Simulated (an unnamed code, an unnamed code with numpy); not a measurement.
## LiC: gap against pressure, fitted and tested on a withheld row

System: LiC, 2 Li and 2 C in the cell, space group Immm. Cell as run: a = 4.068, b = 4.068, c = 4.068 Å, angles 126.7, 107.2, 96.2°, 4 atoms. From the study “LiC: band edges against volume”.

Method: DFT PBEsol, scalar-relativistic, plane waves, PAW (unnamed code). Settings shared by all rows: cutoff 420 eV, 8×8×8 k-mesh, Gaussian occupations. Semilocal functionals usually give gaps that are too small, and light masses that are too light along with them.

The table, with one value held back:

```tsv
pressure (GPa)	gap (eV)
-3.71	3.3779
-2.9	3.3208
-0.84	3.2016
0.44	?
2.51	3.0459
5.77	2.9203
```

**Question.** What gap should the row at pressure = 0.44 GPa hold? Fit a suitable law to the other rows.

**Law.** While the same band edges bound the gap, it moves smoothly with the deformation; a parabola in x, the pressure holds the slope and its change. In symbols, E_g = c0 + c1 x + c2 x², with gap in eV.

**Fit.** Least squares on 5 rows gives c0 = 3.16015, c1 = -0.05135 and c2 = 0.0017346.

```tsv
pressure (GPa)	computed	fit	computed − fit
-3.71	3.3779	3.37453	0.00337
-2.9	3.3208	3.32365	-0.00285
-0.84	3.2016	3.20451	-0.00291
2.51	3.0459	3.04219	0.00371
5.77	2.9203	2.92161	-0.00131
```

The slope at x = 0 is -0.0513 eV per GPa.

**Prediction.** At pressure = 0.44 GPa the law predicts 3.13789 eV. The computed value is 3.1379 eV, within one unit of its last digit of the prediction. The row lies between fitted rows, so this is an interpolation. The miss is of the size of the rounding of the printed values.

Measured cost of this study's runs, whether or not they are used above (unnamed code, PBEsol, LiC, 4 atoms, cutoff 420 eV), all on 4 threads of Arm Neoverse V2, shared host:

| run | k-mesh | dense mesh | runs | wall time |
| --- | --- | --- | --- | --- |
| SCF | 6×6×6 | – | 1 | 0.48 s |
| relaxation of atoms | 8×8×8 | – | 1 | 3.6 s |
| cell relaxation | 8×8×8 | – | 6 | 4.5 to 6.9 s each |
| SCF, dense-mesh levels and bands, from a saved state | 8×8×8 | 12×12×12 | 6 | 2.1 to 2.5 s each |
| SCF and states at listed k-points, from a saved state | 8×8×8 | – | 18 | 0.93 to 2.2 s each |

[Launcher and loader lines and one remark on files are left out of these logs.]

[Logs are printed without paths, hosts, clocks, repeated set-up lines and the standing remarks that a program may print on its own settings, such as how far it seeks lower states.]

[Hosts, paths, dates, database ids (printed as entryN), source tags and the programs' standing remarks are cut or masked in the printed files.]
